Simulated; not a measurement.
# LuN (Fm-3m): heat capacity C_V against temperature, fitted and tested on a withheld row

System: LuN (Fm-3m), 1 Lu and 1 N in the cell. Cell as run: a = 3.325, b = 3.325, c = 3.325 Å, angles 60.0, 60.0, 60.0°, 2 atoms. From the study “Lattice dynamics of LuN (Fm-3m)”.

Method: DFT PBEsol, scalar-relativistic, plane waves, PAW; PAW set soft_1. Settings shared by all rows: cutoff 420 eV, 16×16×16 k-mesh, 4×4×4 q-mesh, Methfessel-Paxton occupations, smearing width 0.2 eV, PAW set soft 1. The program's warnings: eigensolver not converged. Spin-orbit coupling is left out, which can matter for the heavy elements here. A phonon run warned that its eigensolver left some bands unconverged in a pass. These are harmonic frequencies at zero temperature: anharmonic shifts, linewidths and thermal expansion are left out.

Harmonic thermodynamic functions per atom, from the density of states. Interpolated from a 4×4×4 q mesh.

Computed values, one withheld:

| temperature (K) | heat capacity C_V (J/mol-atom/K) |
| --- | --- |
| 0 | 0.00 |
| 50 | 4.25 |
| 100 | 10.08 |
| 200 | 17.20 |
| 300 | 20.65 |
| 400 | 22.30 |
| 500 | ? |
| 600 | 23.69 |
| 700 | 24.01 |
| 800 | 24.22 |
| 900 | 24.37 |
| 1000 | 24.47 |

**Question.** Choose a law, fit it, and give the withheld heat capacity C_V (temperature = 500 K).

**Law.** At high temperature the harmonic heat capacity approaches 3R as C_V = 3R (1 − Θ²/20T² + b/T⁴), a parabola in 1/T², with Θ the second-moment Debye temperature. Only rows above 0.85 × 3R are used. In symbols, C_V = c0 + c1 w + c2 w², w = 10⁴/T², with heat capacity C_V in J/mol-atom/K.

**Fit.** Least squares on 6 rows gives c0 = 24.9331, c1 = -46.7836 and c2 = 74.4496.

| temperature (K) | w | computed | fit | computed − fit |
| --- | --- | --- | --- | --- |
| 400 | 0.0625 | 22.30 | 22.300 | 0.000 |
| 600 | 0.027778 | 23.69 | 23.691 | -0.001 |
| 700 | 0.020408 | 24.01 | 24.009 | 0.001 |
| 800 | 0.015625 | 24.22 | 24.220 | 0.000 |
| 900 | 0.012346 | 24.37 | 24.367 | 0.003 |
| 1000 | 0.01 | 24.47 | 24.473 | -0.003 |

The intercept, 24.93, stands against 3R = 24.94 J/(mol K). From the linear term, Θ = √(−20 × 10⁴ c1 / c0) = 613 K.

**Prediction.** At temperature = 500 K, w = 0.04, so the law predicts 23.181 J/mol-atom/K. The computed value is 23.18 J/mol-atom/K, within one unit of its last digit of the prediction. The row lies between fitted rows, so this is an interpolation. The miss is of the size of the rounding of the printed values.

Run time: 7.2 min on 4 threads of Arm Neoverse V2, shared host (DFPT phonons, PBEsol, LuN, 2 atoms, k-mesh 16×16×16, cutoff 420 eV, q-mesh 4×4×4).

[Hosts, paths, dates, database ids (printed as entryN), source tags and the programs' standing remarks are cut or masked in the printed files.]
